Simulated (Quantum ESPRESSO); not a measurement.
## Magnetic state of InNi2SbO6 from several starts

A self-consistent run ends on one state, which hangs on the start. Several orders of InNi2SbO6 are started in Quantum ESPRESSO and their energies compared.

Calculated with Quantum ESPRESSO 7.5; PBEsol; plane waves with GBRV 1.5 PBEsol potentials, no spin-orbit coupling.

Experimental background.

“Spin and Dipole Ordering in Ni2InSbO6 and Ni2ScSbO6 with corundum-related structure” (2013, arxiv:1304.0474) reports for Ni2InSbO6, trigonal corundum-related Ni3TeO6 type, by neutron powder diffraction (solid state reaction powder, 1.7 K): moment (ordered Ni moment, helical model, equal on both Ni sites) 1.89 ± 0.05 μB [refined within an incommensurate spiral model; moment direction in the basal plane not …].

## Step 1: Starting point

It takes space group R3 (No. 146, trigonal). Conventional cell: a = 5.286 Å, b = 5.286 Å, c = 14.240 Å, α = 90.00°, β = 90.00°, γ = 120.00°. In has 6 O at 2.13 to 2.29 Å nearest. Nearest to Ni lie 6 O at 2.05 to 2.15 Å. Ni has 6 O at 2.08 to 2.16 Å nearest. Nearest to Sb lie 6 O at 2.00 to 2.06 Å. Nearest to O lie 1 Sb at 2.00 Å and 2 Ni at 2.08 to 2.15 Å and 1 In at 2.29 Å. O has 2 Ni at 2.05 to 2.16 Å and 1 Sb at 2.06 Å and 1 In at 2.13 Å nearest. Farther neighbours and most contacts between anions are not listed.

As a file:

```cif
data_structure
_symmetry_space_group_name_H-M 'P 1'
_symmetry_Int_Tables_number 1
_cell_length_a 5.6432
_cell_length_b 5.6432
_cell_length_c 5.6432
_cell_angle_alpha 55.858
_cell_angle_beta 55.858
_cell_angle_gamma 55.858
_cell_volume 114.87
loop_
_atom_site_label
_atom_site_type_symbol
_atom_site_fract_x
_atom_site_fract_y
_atom_site_fract_z
_atom_site_occupancy
In1 In 0.20568 0.20568 0.20568 1
Ni2 Ni 0.99837 0.99837 0.99837 1
Ni3 Ni 0.49317 0.49317 0.49317 1
Sb4 Sb 0.69595 0.69595 0.69595 1
O5 O 0.78646 0.08386 0.41287 1
O6 O 0.08386 0.41287 0.78646 1
O7 O 0.41287 0.78646 0.08386 1
O8 O 0.30214 0.88285 0.61504 1
O9 O 0.88285 0.61504 0.30214 1
O10 O 0.61504 0.30214 0.88285 1
```

The cell comes from Materials Project 2023-11-01, a database of computed structures, and need not be the stable phase.

## Step 2: Run 1, typed as ferro ++

The signs are those of the starting moments on the seeded atoms, the atoms that are given a moment.

File pw.in:

```
&CONTROL
  calculation = 'scf'
  prefix = 'pwscf'
  outdir = './tmp'
  pseudo_dir = './pseudo'
  disk_io = 'nowf'
/
&SYSTEM
  ibrav = 0
  nat = 10
  ntyp = 4
  ecutwfc = 40
  ecutrho = 280
  nbnd = 66
  occupations = 'smearing'
  smearing = 'fd'
  degauss = 0.00367493
  nspin = 2
  starting_magnetization(1) = 0
  starting_magnetization(2) = 0.1111
  starting_magnetization(3) = 0
  starting_magnetization(4) = 0
/
&ELECTRONS
  conv_thr = 2d-08
  electron_maxstep = 150
  mixing_beta = 0.3
/
ATOMIC_SPECIES
In    114.8180 in_pbesol_v1.4.uspp.F.UPF
Ni     58.6934 ni_pbesol_v1.4.uspp.F.UPF
Sb    121.7600 sb_pbesol_v1.4.uspp.F.UPF
O      15.9990 o_pbesol_v1.2.uspp.F.UPF
CELL_PARAMETERS angstrom
   2.6431540372    1.5260256949    4.7466677741
  -2.6431540372    1.5260256949    4.7466677741
   0.0000000000   -3.0520513898    4.7466677741
ATOMIC_POSITIONS crystal
In      0.2056830000    0.2056830000    0.2056830000
Ni      0.9983680000    0.9983680000    0.9983680000
Ni      0.4931743300    0.4931743300    0.4931743300
Sb      0.6959510000    0.6959510000    0.6959510000
O       0.7864580000    0.0838620000    0.4128670000
O       0.0838620000    0.4128670000    0.7864580000
O       0.4128670000    0.7864580000    0.0838620000
O       0.3021400000    0.8828500000    0.6150450000
O       0.8828500000    0.6150450000    0.3021400000
O       0.6150450000    0.3021400000    0.8828500000
K_POINTS automatic
6 6 6 0 0 0
```

Command:

```sh
$ OMP_NUM_THREADS=1 mpirun -n 4 pw.x -nk 4 -in pw.in > pw.out
```

Output:

```text
Program PWSCF v.7.5 starts

     Message from routine setup:
     using ibrav=0 with symmetry is DISCOURAGED, use correct ibrav instead

     K-points division:     npool     =       4
     Subspace diagonalization in iterative solution of the eigenvalue problem:

     G-vector sticks info
     --------------------
     sticks:   dense  smooth     PW     G-vecs:    dense   smooth      PW
     Sum        2109    1197    359                61349    26491    4387

     Using Slab Decomposition

     bravais-lattice index     =            0
     lattice parameter (alat)  =      10.6641  a.u.
     unit-cell volume          =     775.2129 (a.u.)^3
     number of atoms/cell      =           10
     number of atomic types    =            4
     number of electrons       =       100.00
     number of Kohn-Sham states=           66
     kinetic-energy cutoff     =      40.0000  Ry
     charge density cutoff     =     280.0000  Ry
     scf convergence threshold =      2.0E-08
     mixing beta               =       0.3000
     number of iterations used =            8  plain     mixing
     Exchange-correlation= SLA  PW   PSX  PSC
                           (   1   4  10   8   0   0   0)

     celldm(1)=  10.664130  celldm(2)=   0.000000  celldm(3)=   0.000000
     celldm(4)=   0.000000  celldm(5)=   0.000000  celldm(6)=   0.000000

     crystal axes: (cart. coord. in units of alat)
               a(1) = (   0.468377   0.270418   0.841128 )
               a(2) = (  -0.468377   0.270418   0.841128 )
               a(3) = (   0.000000  -0.540836   0.841128 )

     reciprocal axes: (cart. coord. in units 2 pi/alat)
               b(1) = (  1.067515  0.616330  0.396293 )
               b(2) = ( -1.067515  0.616330  0.396293 )
               b(3) = (  0.000000 -1.232660  0.396293 )

     PseudoPot. # 1 for In read from file:
     in_pbesol_v1.4.uspp.F.UPF
     Pseudo is Ultrasoft + core correction, Zval = 13.0
     Generated by new atomic code, or converted to UPF format
     Using radial grid of  889 points,  6 beta functions with:
                l(1) =   0
                l(2) =   0
                l(3) =   1
                l(4) =   1
                l(5) =   2
                l(6) =   2
     Q(r) pseudized with  6 coefficients,  rinner =    1.400   1.400   1.400
                                                       1.400   1.400

     PseudoPot. # 2 for Ni read from file:
     ni_pbesol_v1.4.uspp.F.UPF
     Pseudo is Ultrasoft + core correction, Zval = 18.0
     Generated by new atomic code, or converted to UPF format
     Using radial grid of  865 points,  6 beta functions with:
                l(1) =   0
                l(2) =   0
                l(3) =   1
                l(4) =   1
                l(5) =   2
                l(6) =   2
     Q(r) pseudized with 10 coefficients,  rinner =    0.980   0.980   0.980
                                                       0.980   0.980

     PseudoPot. # 3 for Sb read from file:
     sb_pbesol_v1.4.uspp.F.UPF
     Pseudo is Ultrasoft + core correction, Zval = 15.0
     Generated by new atomic code, or converted to UPF format
     Using radial grid of  891 points,  6 beta functions with:
                l(1) =   0
                l(2) =   0
                l(3) =   1
                l(4) =   1
                l(5) =   2
                l(6) =   2
     Q(r) pseudized with  8 coefficients,  rinner =    1.350   1.350   1.350
                                                       1.350   1.350

     PseudoPot. # 4 for O  read from file:
     o_pbesol_v1.2.uspp.F.UPF
     Pseudo is Ultrasoft + core correction, Zval =  6.0
     Generated by new atomic code, or converted to UPF format
     Using radial grid of  737 points,  5 beta functions with:
                l(1) =   0
                l(2) =   0
                l(3) =   1
                l(4) =   1
                l(5) =   2
     Q(r) pseudized with  8 coefficients,  rinner =    0.900   0.900   0.900
                                                       0.900   0.900

     atomic species   valence    mass     pseudopotential
     In               13.00   114.81800     In( 1.00)
     Ni               18.00    58.69340     Ni( 1.00)
     Sb               15.00   121.76000     Sb( 1.00)
     O                 6.00    15.99900     O ( 1.00)

     Starting magnetic structure
     atomic species   magnetization
     In              0.000
     Ni              0.111
     Sb              0.000
     O               0.000

      3 Sym. Ops. (no inversion) found

   Cartesian axes

     site n.     atom                  positions (alat units)
         1        In     tau(   1) = (  -0.0000000   0.0000000   0.5190174  )
         2        Ni     tau(   2) = (  -0.0000000  -0.0000000   2.5192668  )
         3        Ni     tau(   3) = (   0.0000000   0.0000000   1.2444687  )
         4        Sb     tau(   4) = (  -0.0000000   0.0000000   1.7561523  )
         5        O      tau(   5) = (   0.3290801   0.0120568   1.0793249  )
         6        O      tau(   6) = (  -0.1540985  -0.2910201   1.0793249  )
         7        O      tau(   7) = (  -0.1749816   0.2789633   1.0793249  )
         8        O      tau(   8) = (  -0.2719914  -0.0121958   1.5140604  )
         9        O      tau(   9) = (   0.1254338   0.2416494   1.5140604  )
        10        O      tau(  10) = (   0.1465576  -0.2294536   1.5140604  )

     number of k points=    40  Fermi-Dirac smearing, width (Ry)=  0.0037
                       cart. coord. in units 2pi/alat
        k(    1) = (   0.0000000   0.0000000   0.0000000), wk =   0.0046296
        k(    2) = (   0.0000000  -0.2054434   0.0660488), wk =   0.0277778
        k(    3) = (   0.0000000  -0.4108868   0.1320977), wk =   0.0277778
        k(    4) = (   0.0000000   0.6163302  -0.1981465), wk =   0.0138889
        k(    5) = (  -0.1779192  -0.1027217   0.1320977), wk =   0.0277778
        [... 35 further k-points ...]

     Dense  grid:    61349 G-vectors     FFT dimensions: (  60,  60,  60)

     Smooth grid:    26491 G-vectors     FFT dimensions: (  45,  45,  45)

     Check: negative core charge=   -0.000007
     Generating pointlists ...
     new r_m :   0.1555 (alat units)  1.6584 (a.u.) for type    1
     new r_m :   0.1500 (alat units)  1.5992 (a.u.) for type    2
     new r_m :   0.1465 (alat units)  1.5627 (a.u.) for type    3
     new r_m :   0.1465 (alat units)  1.5627 (a.u.) for type    4

     Initial potential from superposition of free atoms

     starting charge      93.5000, renormalised to     100.0000
     Starting wfcs are   68 randomized atomic wfcs

     Self-consistent Calculation

     iteration #  1     ecut=    40.00 Ry     beta= 0.30
     Davidson diagonalization with overlap
     ethr =  1.00E-02,  avg # of iterations =  4.2

     total energy              =   -1164.56203597 Ry
     estimated scf accuracy    <      88.65320176 Ry

     total magnetization       =     1.92 Bohr mag/cell
     absolute magnetization    =     2.00 Bohr mag/cell

     iteration #  2     ecut=    40.00 Ry     beta= 0.30
     Davidson diagonalization with overlap
     ethr =  1.00E-02,  avg # of iterations =  3.0

     total energy              =   -1197.53141188 Ry
     estimated scf accuracy    <      50.59436738 Ry

     total magnetization       =     0.08 Bohr mag/cell
     absolute magnetization    =     0.31 Bohr mag/cell

     iteration #  3     ecut=    40.00 Ry     beta= 0.30
     Davidson diagonalization with overlap
     ethr =  1.00E-02,  avg # of iterations =  2.0

     total energy              =   -1195.37714446 Ry
     estimated scf accuracy    <      14.19489737 Ry

     total magnetization       =     0.29 Bohr mag/cell
     absolute magnetization    =     0.35 Bohr mag/cell

     [... further iterations left out ...]

     iteration # 17     ecut=    40.00 Ry     beta= 0.30
     Davidson diagonalization with overlap
     ethr =  5.93E-09,  avg # of iterations =  2.0

     total energy              =   -1197.27997046 Ry
     estimated scf accuracy    <       0.00000126 Ry

     total magnetization       =     3.99 Bohr mag/cell
     absolute magnetization    =     4.12 Bohr mag/cell

     iteration # 18     ecut=    40.00 Ry     beta= 0.30
     Davidson diagonalization with overlap
     ethr =  1.26E-09,  avg # of iterations =  1.9

     total energy              =   -1197.27997134 Ry
     estimated scf accuracy    <       0.00000031 Ry

     total magnetization       =     3.99 Bohr mag/cell
     absolute magnetization    =     4.12 Bohr mag/cell

     iteration # 19     ecut=    40.00 Ry     beta= 0.30
     Davidson diagonalization with overlap
     ethr =  3.12E-10,  avg # of iterations =  1.7

     total energy              =   -1197.27997170 Ry
     estimated scf accuracy    <       0.00000003 Ry

     total magnetization       =     3.99 Bohr mag/cell
     absolute magnetization    =     4.12 Bohr mag/cell

     iteration # 20     ecut=    40.00 Ry     beta= 0.30
     Davidson diagonalization with overlap
     ethr =  3.49E-11,  avg # of iterations =  1.6

     Magnetic moment per site  (integrated on atomic sphere of radius R)
     atom   1 (R=0.156)  charge=  9.3048  magn=  0.0003
     atom   2 (R=0.150)  charge= 15.5503  magn=  1.5601
     atom   3 (R=0.150)  charge= 15.5484  magn=  1.5337
     atom   4 (R=0.147)  charge= 10.0991  magn= -0.0016
     atom   5 (R=0.147)  charge=  5.4579  magn=  0.1294
     atom   6 (R=0.147)  charge=  5.4579  magn=  0.1294
     atom   7 (R=0.147)  charge=  5.4579  magn=  0.1294
     atom   8 (R=0.147)  charge=  5.4764  magn=  0.1386
     atom   9 (R=0.147)  charge=  5.4764  magn=  0.1386
     atom  10 (R=0.147)  charge=  5.4764  magn=  0.1386

     End of self-consistent calculation

     [... lines left out ...]
     the Fermi energy is    10.9251 ev

!    total energy              =   -1197.27997202 Ry
     estimated scf accuracy    <          8.5E-09 Ry
     smearing contrib. (-TS)   =      -0.00014541 Ry
     internal energy E=F+TS    =   -1197.27982661 Ry

     The total energy is F=E-TS. E is the sum of the following terms:
     one-electron contribution =    -672.89813624 Ry
     hartree contribution      =     399.97399186 Ry
     xc contribution           =    -194.76399348 Ry
     ewald contribution        =    -729.59168876 Ry

     total magnetization       =     3.99 Bohr mag/cell
     absolute magnetization    =     4.12 Bohr mag/cell

     convergence has been achieved in  20 iterations

=------------------------------------------------------------------------------=
   JOB DONE.
=------------------------------------------------------------------------------=
```

Run time: 3.2 min. Hardware: 4 MPI ranks of Arm Neoverse V2, shared host; peak memory 0.99 GiB; 13 min of CPU time.

Spin moment in the atom's sphere by atom:

| atom | spin moment in the atom's sphere (μB) |
| --- | --- |
| In1 | 0.00 |
| Ni2 | 1.56 |
| Ni3 | 1.53 |
| Sb4 | 0.00 |
| O5 | 0.13 |
| O6 | 0.13 |
| O7 | 0.13 |
| O8 | 0.14 |
| O9 | 0.14 |
| O10 | 0.14 |

Read from the output:

* smearing term TS: 0.001978 eV
* magnetization: 3.995 μB
* absolute magnetization: 4.117 μB
* final state: ferromagnetic

[end of part 1 of 3]

[Logs and program files are shortened in this print: banners, set-up blocks, solver, clock and traceback lines can be left out without a mark of their own.]

[Logs are printed without paths, hosts, clocks, repeated set-up lines and the standing remarks that a program may print on its own settings, such as how far it seeks lower states.]

[Hosts, paths, dates, database ids (printed as entryN), source tags and the programs' standing remarks are cut or masked in the printed files.]

[Where a cell is said to come from a database of computed structures, the database is the Materials Project.]
